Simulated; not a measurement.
# Screening in Ga2O3 (R-3c)

Wanted: ε∞ of Ga2O3 (R-3c) from perturbation theory, a sum over states and the RPA step of G0W0, with cost.

Calculated with an electronic-structure code; linear response on PBE, plane waves, PAW.

**What was measured.**

- ε∞ 3.86: E perpendicular to c (ordinary); ellipsometry dielectric function extrapolated to zero energy; 300 K; film (51.8 nm PAMBE film, fully lattice-relaxed) on m-plane Al2O3 (“Anisotropic dielectric functions, band-to-band transitions, and critical points in alpha-Ga2O3”, 2021, arxiv:2101.06595).

- ε∞ 3.76: E parallel to c (extraordinary); ellipsometry dielectric function extrapolated to zero energy; 300 K; film (51.8 nm PAMBE film, fully lattice-relaxed) on m-plane Al2O3 (“Anisotropic dielectric functions, band-to-band transitions, and critical points in alpha-Ga2O3”, 2021, arxiv:2101.06595).

## (1) The structure

The structure is trigonal, space group R-3c (No. 167). The conventional cell has a = 4.997 Å, b = 4.997 Å, c = 13.451 Å, α = 90.00°, β = 90.00°, γ = 120.00°. Ga has 6 O at 1.93 to 2.08 Å nearest. Nearest to O lie 4 Ga at 1.93 to 2.08 Å. Farther neighbours and most contacts between anions are not listed.

The cell and positions are those that the Materials Project relaxed with its own functionals (PBE, PBE+U or r2SCAN), kept fixed. This is not the form that Ga2O3 usually takes at ambient conditions. The default PAW set here is soft_2. Its files were made with PBE.

## (2) Response to a homogeneous field

ε∞ sets how strongly the crystal screens. Perturbation theory gives it with local fields and without a sum over empty bands.

This step: dielectric response by perturbation theory, PBE, plane waves, PAW.

Input file input.yaml:

```yaml
crystal:
  lattice:
    - [2.4986991939, 1.4426246522, 4.4835497685]
    - [-2.4986991939, 1.4426246522, 4.4835497685]
    - [0.0, -2.8852493044, 4.4835497685]
  atoms:
    - { symbol: Ga, position: [0.85558558, 0.85558558, 0.85558558] }
    - { symbol: Ga, position: [0.64441442, 0.64441442, 0.64441442] }
    - { symbol: Ga, position: [0.14441442, 0.14441442, 0.14441442] }
    - { symbol: Ga, position: [0.35558558, 0.35558558, 0.35558558] }
    - { symbol: O, position: [0.75, 0.44683282, 0.05316718] }
    - { symbol: O, position: [0.44683282, 0.05316718, 0.75] }
    - { symbol: O, position: [0.05316718, 0.75, 0.44683282] }
    - { symbol: O, position: [0.25, 0.55316718, 0.94683282] }
    - { symbol: O, position: [0.94683282, 0.25, 0.55316718] }
    - { symbol: O, position: [0.55316718, 0.94683282, 0.25] }
kpoints:
  mp_grid: { grid: [6, 6, 6] }
hamiltonian:
  xc: pbe
scf:
  occupations: { method: fixed }
dielectric: {}
```

Launch:

```bash
> dft run input.yaml --threads 3 --pin off --max-ram 92160MiB --backend cuda --events-out ev --progress --plain --runs-dir out --devices 1 --max-vram 13GiB  # rebuilt from the run's record
```

Numbers of over 12 decimals in the logs are rounded to 6 here.

What it wrote:

```text
GPUs: using 1 of 1 available (devices: 1).
Engine: dft, x86_64-unknown-linux-gnu
Pseudopotentials: kind: paw
Pseudopotential: Ga, paw, valence charge 13, recommended cutoff 420 eV (normal), Ga.paw
Pseudopotential: O, paw, valence charge 6, recommended cutoff 420 eV (normal), O.paw
Functional definition: PBE
  parameter kappa = 0.804
  parameter beta = 0.066725
  exchange = pbe_x(kappa = kappa, mu = beta*pi^2/3)
  correlation = pbe_c(beta = beta)
device memory: the entry about to start is reckoned to put 2.5 GiB on a device that reports 57.4 GiB free (of which the cap on the GPU budget leaves the run 13.0 GiB)
GPU FFT provider: cuFFT
GPU libraries: cuBLAS 13.8.2, cuFFT 12.4.0, cuSOLVER 12.3.4
Crystal: 10 atoms, lattice volume = 96.971 Å³
Basis set: ecut = 420 eV, 1899 PW (Γ), exchange–correlation on 72×72×72 points (8 copies of the dense FFT grid, shifted against one another)
Bands: 54, of which v1, the nominal top of the filled ones, is band 44 counted from 1 (43 counted from 0)
Symmetry: 12 space group operations
k-points: 68 of 216 (irreducible under 2 space group operations, time reversal used)
Non-local potential: Ga, projectors of the file, l = 0: 2, l = 1: 2, l = 2: 3, l = 3: 1
Non-local potential: O, projectors of the file, l = 0: 2, l = 1: 2, l = 2: 1
PAW form: soft (Blöchl's): semilocal exchange-correlation on the pseudo side does not see the compensation charge
PAW one-centre angular grid: Ga, 590 points (default); XC on 64 Gauss nodes
PAW one-centre angular grid: O, 110 points (default); XC on 64 Gauss nodes
Initial density: superposition of atomic densities (neutral atoms: chi_scale 0, normalization atom), corrected by the library's trained network
Initial wavefunctions: pseudopotential atomic-orbital guess
GPU buffer pool allocated for 46656 grid points (all kernels)
GPU transforms: local potential and band sums: pruned to the plane-wave sphere, on 36×36×36
Functional: x = pbe(κ = 0.804, μ = 0.219515), c = pbe(β = 0.066725)
SCF iter   1: F=—  HF=-18539.725296 eV  |F-HF|=—  |Δ(HF+E_count)|=         —  Δρ=1.03e-3  dr2=2.31e-4  ethr=1.77e-3  ⟨swp⟩=4.9  Hψ=11542  notcnv=0  defer=535
preconditioner: auto → Resta (q_TF=auto, 2.685 Å⁻¹)  ε∞=4.8  [insulator: Δε(μ)=2.783 eV  Ē_g=18.158 eV  n_scr=26 (ndim 8)  ℏωp=35.4 eV  f_vac=0.015  ε∞_Penn≈4.8]
SCF iter   2: F=—  HF=-18539.725820 eV  |F-HF|=—  |Δ(HF+E_count)|=   5.25e-4  Δρ=5.69e-4  dr2=6.68e-5  ethr=2.62e-7  ⟨swp⟩=2.7  Hψ=8287  notcnv=0  defer=544
SCF iter   3: F=—  HF=-18539.726173 eV  |F-HF|=—  |Δ(HF+E_count)|=   3.53e-4  Δρ=2.66e-4  dr2=1.95e-5  ethr=7.59e-8  ⟨swp⟩=2.0  Hψ=5771  notcnv=0  defer=440
SCF iter   4: F=—  HF=-18539.726261 eV  |F-HF|=—  |Δ(HF+E_count)|=   8.76e-5  Δρ=3.70e-5  dr2=1.11e-6  ethr=2.21e-8  ⟨swp⟩=2.0  Hψ=6357  notcnv=0  defer=388
SCF iter   5: F=—  HF=-18539.726621 eV  |F-HF|=—  |Δ(HF+E_count)|=   3.60e-4  Δρ=1.42e-5  dr2=2.03e-7  ethr=1.26e-9  ⟨swp⟩=2.0  Hψ=6279  notcnv=0  defer=312
SCF iter   6: F=—  HF=-18539.726621 eV  |F-HF|=—  |Δ(HF+E_count)|=   2.89e-7  Δρ=7.19e-6  dr2=3.03e-8  ethr=2.31e-10  ⟨swp⟩=2.0  Hψ=6357  notcnv=0  defer=312
SCF iter   7: F=—  HF=-18539.726621 eV  |F-HF|=—  |Δ(HF+E_count)|=   4.22e-9  Δρ=1.56e-6  dr2=2.33e-9  ethr=3.44e-11  ⟨swp⟩=2.0  Hψ=6227  notcnv=0  defer=312
SCF iter   8: F=—  HF=-18539.726621 eV  |F-HF|=—  |Δ(HF+E_count)|=   1.56e-9  Δρ=3.34e-7  dr2=1.14e-10  ethr=2.64e-12  ⟨swp⟩=2.2  Hψ=6051  notcnv=0  defer=312
SCF iter   9: F=-18539.726621 eV  HF=-18539.726621 eV  |F-HF|=3.64e-12  |Δ(HF+E_count)|=  1.46e-11  Δρ=6.46e-8  dr2=2.86e-12  ethr=1.00e-12  ⟨swp⟩=9.9  Hψ=13582  notcnv=0
SCF 1 converged in 9 iterations: F = -18539.726621 eV  dr2 = 2.86e-12
  greatest PAW one-centre occupation: 0.998 electrons in one spin orbital (limit 2), on the Ga atom at site 2 (counted from 0), in its partial waves of l = 2
the response reads at least the filled bands of the reference SCF and the lowest empty band at each k-point, and that SCF's band table does not vouch for those bands. The notice of the band table in this run's record says why
device memory: the entry about to start is reckoned to put 0.7 GiB on a device that reports 56.6 GiB free (of which the cap on the GPU budget leaves the run 12.9 GiB)
NSCF: frozen V_eff on 1 k-points
device memory: the entry about to start is reckoned to put 0.7 GiB on a device that reports 56.5 GiB free (of which the cap on the GPU budget leaves the run 12.9 GiB)
NSCF: frozen V_eff on 1 k-points
device memory: the entry about to start is reckoned to put 0.7 GiB on a device that reports 54.3 GiB free (of which the cap on the GPU budget leaves the run 12.9 GiB)
NSCF: frozen V_eff on 1 k-points
device memory: the entry about to start is reckoned to put 0.7 GiB on a device that reports 54.0 GiB free (of which the cap on the GPU budget leaves the run 12.9 GiB)
NSCF: frozen V_eff on 1 k-points
device memory: the entry about to start is reckoned to put 0.7 GiB on a device that reports 54.0 GiB free (of which the cap on the GPU budget leaves the run 12.9 GiB)
NSCF: frozen V_eff on 1 k-points
device memory: the entry about to start is reckoned to put 0.1 GiB (of the 0.2 GiB reckoned in all, the device holds 0.1 GiB already) on a device that reports 54.0 GiB free (of which the cap on the GPU budget leaves the run 12.9 GiB)
device memory: the entry about to start is reckoned to put 2.2 GiB (of the 2.4 GiB reckoned in all, the device holds 0.1 GiB already) on a device that reports 53.9 GiB free (of which the cap on the GPU budget leaves the run 12.9 GiB)
DFPT response loops at Γ: preconditioner auto → Resta (q_TF=auto, 2.685 Å⁻¹)  ε∞=4.6 (no band partly filled); β = 1.00, the filter's whole step (`scf.mixing.beta` (0.50) is not read by the response loops at its default; to damp them type it under 1.00, their step now; it binds the ground state too); Broyden in place of MSR1
── the response to a field inside a basis, on 6×6×6 k-points: an SCF that follows is theirs, and a resumed run solves both again ──
device memory: the entry about to start is reckoned to put 0.4 GiB on a device that reports 52.6 GiB free (of which the cap on the GPU budget leaves the run 12.9 GiB)
GPU FFT provider: cuFFT
GPU libraries: cuBLAS 13.8.2, cuFFT 12.4.0, cuSOLVER 12.3.4
Bands: 45, of which v1, the nominal top of the filled ones, is band 44 counted from 1 (43 counted from 0)
k-points: 28 of 216
Initial density: handed on by an earlier stage of this run
Initial wavefunctions: pseudopotential atomic-orbital guess (no wavefunctions were taken with the density)
GPU buffer pool allocated for 46656 grid points (all kernels)
GPU transforms: band sums: pruned to the plane-wave sphere, on 36×36×36
Eigensolver: Dense (28 Hₖ)
SCF iter   1: F=—  HF=-18539.369294 eV  |F-HF|=—  |Δ(HF+E_count)|=         —  Δρ=7.52e-4  dr2=1.52e-4  ethr=1.00e-1
preconditioner: auto → Resta (q_TF=auto, 2.685 Å⁻¹)  ε∞=6.7  [insulator: Δε(μ)=3.026 eV  Ē_g=14.753 eV  n_scr=26 (ndim 8)  ℏωp=35.4 eV  f_vac=0.016  ε∞_Penn≈6.7]
SCF iter   2: F=—  HF=-18539.369407 eV  |F-HF|=—  |Δ(HF+E_count)|=   1.13e-4  Δρ=4.28e-4  dr2=5.32e-5  ethr=1.73e-7
SCF iter   3: F=—  HF=-18539.369457 eV  |F-HF|=—  |Δ(HF+E_count)|=   5.09e-5  Δρ=5.70e-5  dr2=2.81e-6  ethr=6.04e-8
SCF iter   4: F=—  HF=-18539.369456 eV  |F-HF|=—  |Δ(HF+E_count)|=   1.05e-6  Δρ=2.58e-5  dr2=4.35e-7  ethr=3.19e-9
SCF iter   5: F=-18539.369457 eV  HF=-18539.369457 eV  |F-HF|=1.56e-8  |Δ(HF+E_count)|=   6.52e-7  Δρ=5.25e-6  dr2=3.16e-8  ethr=4.95e-10
SCF 1 converged in 5 iterations: F = -18539.369457 eV  dr2 = 3.16e-8
  greatest PAW one-centre occupation: 0.998 electrons in one spin orbital (limit 2), on the Ga atom at site 3 (counted from 0), in its partial waves of l = 2
device memory: the entry about to start is reckoned to put 0.1 GiB (of the 0.2 GiB reckoned in all, the device holds 0.1 GiB already) on a device that reports 51.5 GiB free (of which the cap on the GPU budget leaves the run 12.8 GiB)
device memory: the entry about to start is reckoned to put 2.2 GiB on a device that reports 49.9 GiB free (of which the cap on the GPU budget leaves the run 12.8 GiB)
DFPT response loops at Γ: preconditioner auto → Resta (q_TF=auto, 2.685 Å⁻¹)  ε∞=4.5 (no band partly filled); β = 1.00, the filter's whole step (`scf.mixing.beta` (0.50) is not read by the response loops at its default; to damp them type it under 1.00, their step now; it binds the ground state too); Broyden in place of MSR1
SCF converged after 9 iterations
Free energy (F): -18539.726621 eV
Harris-Foulkes:  -18539.726621 eV  (|F-HF|=3.64e-12)
Internal energy: -18539.726621 eV  (E = F + TS)
E sigma→0 (E₀):  -18539.726621 eV
Fermi energy:    9.148819 eV
--- Per-component energies (eV) ---
  E_band       = 7.459819
  E_kinetic    = 1524.241066
  E_local      = -8530.720676  (includes V_loc(G=0)·N_el)
  E_nonlocal   = 2024.128824
  E_hartree    = 3856.537244
  E_xc         = -713.432915
  E_vxc        = -791.912120  (∫ρ·V_xc dr)
  E_paw        = -8946.885688  (= ΣΔE_a)
  E_vpaw       = -1931.366478  (= ΣTr[D̂ρ^β])
  E_aug_tail   = 0.014648  (compensation charges beyond the density's cutoff)
  E_ewald      = -7753.609124
  E_smearing   = -0.000000  (= −TS)
  E_closure    = -0.000000  (closes the sum)
  Σ components = -18539.726621   (vs F -18539.726621, Δ=0.00e0)
--- Band table (eV; the first three rows and the last of 68) ---
  k-point 0: bands = [... 40 lower, 8.8342, 8.8342, 8.8970, 8.8970, 11.9366, 15.8181, 15.9705, 18.0314, ... 6 higher]
  k-point 1: bands = [... 40 lower, 8.6240, 8.7074, 8.9631, 9.0735, 12.7820, 15.7200, 16.3197, 17.6708, ... 6 higher]
  k-point 2: bands = [... 40 lower, 8.4266, 8.5067, 8.9551, 9.0905, 14.2613, 15.6010, 16.2641, 16.8800, ... 6 higher]
  k-point 67: bands = [... 40 lower, 8.8496, 8.8496, 8.8496, 8.8496, 14.9934, 14.9934, 17.0053, 17.0053, ... 6 higher]
--- Dielectric response (ions clamped): 3 representative field directions + reference, inside a basis on a mesh of 216 k-points (Σ response iterations 15) ---
  ε∞ (high-frequency dielectric tensor):
        4.409808     0.000000     0.000000
        0.000000     4.409808    -0.000000
        0.000000    -0.000000     4.282677
  Born effective charges Z* (e; rows j = field, columns β = displacement):
    site 0:
         3.31673    0.05260    0.00000
        -0.05260    3.31673   -0.00000
        -0.00000   -0.00000    3.25478
    site 1:
         3.31673   -0.05260    0.00000
         0.05260    3.31673   -0.00000
         0.00000   -0.00000    3.25478
    site 2:
         3.31673    0.05260    0.00000
        -0.05260    3.31673   -0.00000
        -0.00000   -0.00000    3.25478
    site 3:
         3.31673   -0.05260    0.00000
         0.05260    3.31673   -0.00000
         0.00000   -0.00000    3.25478
    site 4:
        -2.15620    0.09519   -0.33485
         0.09519   -2.26611   -0.19333
        -0.47130   -0.27211   -2.16985
    site 5:
        -2.32107   -0.00000    0.00000
         0.00000   -2.10124    0.38665
         0.00000    0.54421   -2.16985
    site 6:
        -2.15620   -0.09519    0.33485
        -0.09519   -2.26611   -0.19333
         0.47130   -0.27211   -2.16985
    site 7:
        -2.15620    0.09519   -0.33485
         0.09519   -2.26611   -0.19333
        -0.47130   -0.27211   -2.16985
    site 8:
        -2.15620   -0.09519    0.33485
        -0.09519   -2.26611   -0.19333
         0.47130   -0.27211   -2.16985
    site 9:
        -2.32107   -0.00000    0.00000
         0.00000   -2.10124    0.38665
         0.00000    0.54421   -2.16985
  Z* charge neutrality: 1.569e-2 e pre-enforcement
  solved inside a basis spanned on kpoints, on 6×6×6 k-points, its susceptibility summed on 10×10×10: ε∞ is read to err by 2.1e-2, Z* by 1.9e-2 e (field_mesh: kpoints solves on kpoints); Z* is corrected for what the basis lacks
```

Elapsed: 65 s, on 1 × NVIDIA H100 80GB HBM3 (shared by 6 runs) with 3 threads of AMD EPYC 7R13 (Zen 3), shared host; peak memory 2.3 GiB.

In the SCF lines HF is the Harris–Foulkes energy and dr2 the Hartree energy of the density residual, in eV; the loop may stop once dr2 is under the threshold and the program's other checks hold. Hψ counts applications of the Hamiltonian.

This step gave:

```yaml
stated_error_of_eps_infinity: 0.021
```

One over ε∞ averages 0.23, near the quarter of exact exchange in PBE0.

High-frequency dielectric tensor:

```
4.41 0.00 0.00
0.00 4.41 0.00
0.00 0.00 4.28
```

Born effective charge (e), principal values of the symmetric part by kind of site:

```
atom  atoms with these values    low  middle   high   mean
 Ga1                        4   3.25    3.32   3.32   3.30
  O5                        6  -2.60   -2.32  -1.67  -2.20
```

In full for Ga1:

```
 3.32  0.05  0.00
-0.05  3.32  0.00
 0.00  0.00  3.25
```

## (3) Independent-particle spectrum

The independent-particle spectrum shows where the oscillator strength lies, before excitons and local fields.

This step: independent-particle optics on PBE, plane waves, PAW.

Changes to input.yaml since step 2:

```diff
@@ -22,2 +22,4 @@
   occupations: { method: fixed }
-dielectric: {}
+  n_extra_bands: 66
+output:
+  optics: { e_range: [0, 25], de: 0.1, sigma: 0.2 }
```

What it wrote:

```text
[...]
GPUs: using 1 of 1 available (devices: 1).
[...]
GPU FFT provider: cuFFT
GPU libraries: cuBLAS 13.8.2, cuFFT 12.4.0, cuSOLVER 12.3.4
Crystal: 10 atoms, lattice volume = 96.971 Å³
Basis set: ecut = 420 eV, 1899 PW (Γ)
Bands: 110, of which v1, the nominal top of the filled ones, is band 44 counted from 1 (43 counted from 0)
Symmetry: 12 space group operations
[...]
k-points: 32 of 216
[...]
GPU buffer pool allocated for 46656 grid points (all kernels)
[...]
SCF iter   1: F=—  HF=-18539.724810 eV  |F-HF|=—  |Δ(HF+E_count)|=         —  Δρ=1.04e-3  dr2=2.58e-4  ethr=1.77e-3  ⟨swp⟩=4.8  Hψ=11833  notcnv=0  defer=2036
[...]
SCF iter   9: F=-18539.726730 eV  HF=-18539.726730 eV  |F-HF|=0.00e0  |Δ(HF+E_count)|=    0.00e0  Δρ=4.78e-8  dr2=1.70e-12  ethr=1.00e-12  ⟨swp⟩=11.7  Hψ=23619  notcnv=0
SCF 1 converged in 9 iterations: F = -18539.726730 eV  dr2 = 1.70e-12
[...]
Optics k sum: 0 of 32 k-points
Optics k sum: 2 of 32 k-points
[...]
Optics k sum: 32 of 32 k-points
[...]
SCF converged after 9 iterations
Free energy (F): -18539.726730 eV
[...]
Internal energy: -18539.726730 eV  (E = F + TS)
E sigma→0 (E₀):  -18539.726730 eV
Fermi energy:    9.148823 eV
[...]
--- Band table (eV; the first three rows and the last of 32) ---
  k-point 0: bands = [... 40 lower, 8.8342, 8.8342, 8.8970, 8.8970, 11.9366, 15.8182, 15.9705, 18.0314, ... 62 higher]
  k-point 1: bands = [... 40 lower, 8.6240, 8.7074, 8.9631, 9.0735, 12.7820, 15.7200, 16.3197, 17.6708, ... 62 higher]
  k-point 2: bands = [... 40 lower, 8.4266, 8.5067, 8.9551, 9.0905, 14.2613, 15.6010, 16.2641, 16.8800, ... 62 higher]
  k-point 31: bands = [... 40 lower, 8.8496, 8.8496, 8.8496, 8.8496, 14.9934, 14.9934, 17.0053, 17.0053, ... 62 higher]
```

The job ended after 51 s (1 × NVIDIA H100 80GB HBM3 (shared by 6 runs) with 3 threads; peak memory 2 GiB).

Numbers from this step:

| Item | Value |
| --- | --- |
| ε∞ without local fields (xx, yy, zz) | 4.465, 4.465, 4.334 |
| electrons in the f-sum (xx, yy, zz) | 41.20, 41.20, 41.19 |
| bands in the explicit sum (the static value is completed to all bands) | 110 |

The sum gives ε∞ = 4.46 and 4.33 without local fields.

The ε₂ has structure finer than the step of the table below, so its rows give means over 1 eV, whole bins alone (the curve runs from 0 to 25 eV). Peaks (eV: height): xx=yy 7.2: 5.06, 9.2: 6.28, 12.9: 3.89; zz 7.1: 5.88, 11.1: 5.33, 13.8: 4.06.

Independent particles, no local fields, Gaussian width 0.2 eV. ε₂ against photon energy; means over each step:

```
photon energy (eV)  xx=yy     zz
                 2      0      0
                 3  0.182  0.255
                 4  0.923   1.08
                 5   1.42   1.36
                 6   1.83   1.70
                 7   4.08   4.68
                 8   4.51   3.26
                 9   5.28   3.05
                10   4.91   3.99
                11   3.57   4.55
                12   3.24   3.54
                13   3.63   3.27
                14   3.17   3.72
                15   2.54   2.74
                16   2.54   2.79
                17   2.71   2.77
                18   1.93   1.86
                19   1.44   1.55
                20   1.04   1.10
                21  0.747  0.810
                22  0.708  0.775
                23  0.612  0.619
                24  0.664  0.681
```

The loss function has structure finer than the step of the table below, so its rows give means over 1 eV, whole bins alone (the curve runs from 0 to 25 eV). Peaks (eV: height): xx=yy 22.8: 1.56; zz 23.3: 1.69.

Independent particles, no local fields, Gaussian width 0.2 eV. Table of loss function by photon energy; means over each step:

```
photon energy (eV)    xx=yy       zz
                 2        0        0
                 3  0.00636  0.00889
                 4   0.0301   0.0398
                 5   0.0455   0.0497
                 6   0.0491   0.0480
                 7   0.0745   0.0969
                 8    0.127    0.183
                 9    0.123    0.131
                10    0.195    0.159
                11    0.260    0.180
                12    0.270    0.257
                13    0.262    0.266
                14    0.312    0.261
                15    0.393    0.366
                16    0.386    0.351
                17    0.358    0.349
                18    0.470    0.479
                19    0.598    0.591
                20    0.793    0.732
                21     1.27     1.20
                22     1.41     1.29
                23     1.53     1.58
                24     1.24     1.24
```

Independent particles, no local fields, Gaussian width 0.2 eV. ε₁ against photon energy:

```
photon energy (eV)   xx=yy       zz
                 0    4.37     4.24
                 1    4.42     4.29
                 2    4.61     4.49
                 3    5.21     5.18
                 4    5.48     5.09
                 5    5.38     5.02
                 6    5.74     5.53
                 7    6.54     5.78
                 8    3.82     2.50
                 9    4.40     4.03
                10    1.24     2.85
                11    1.13     2.56
                12    1.27     1.14
                13   0.692     1.26
                14   0.453    0.354
                15   0.120  -0.0407
                16   0.412    0.380
                17  -0.460   -0.386
                18  -0.524   -0.714
                19  -0.553   -0.418
                20  -0.515   -0.615
                21  -0.168  -0.0642
                22  0.0305   0.0199
                23   0.145   0.0578
                24   0.338    0.351
                25   0.241    0.196
```

[end of part 1 of 2]

[Paths, hosts, dates, memory and timing lines, banners, echoed tables and standing remarks are left out of the program output.]

[Logs are printed without paths, hosts, clocks, repeated set-up lines and the standing remarks that a program may print on its own settings, such as how far it seeks lower states.]

[Runs of the session that timed out or met a known fault of the program may be left out.]

[Cells called generated may have been cut or substituted from an entry of the Crystallography Open Database or the Materials Project.]

[Hosts, paths, dates, database ids (printed as entryN), source tags and the programs' standing remarks are cut or masked in the printed files.]
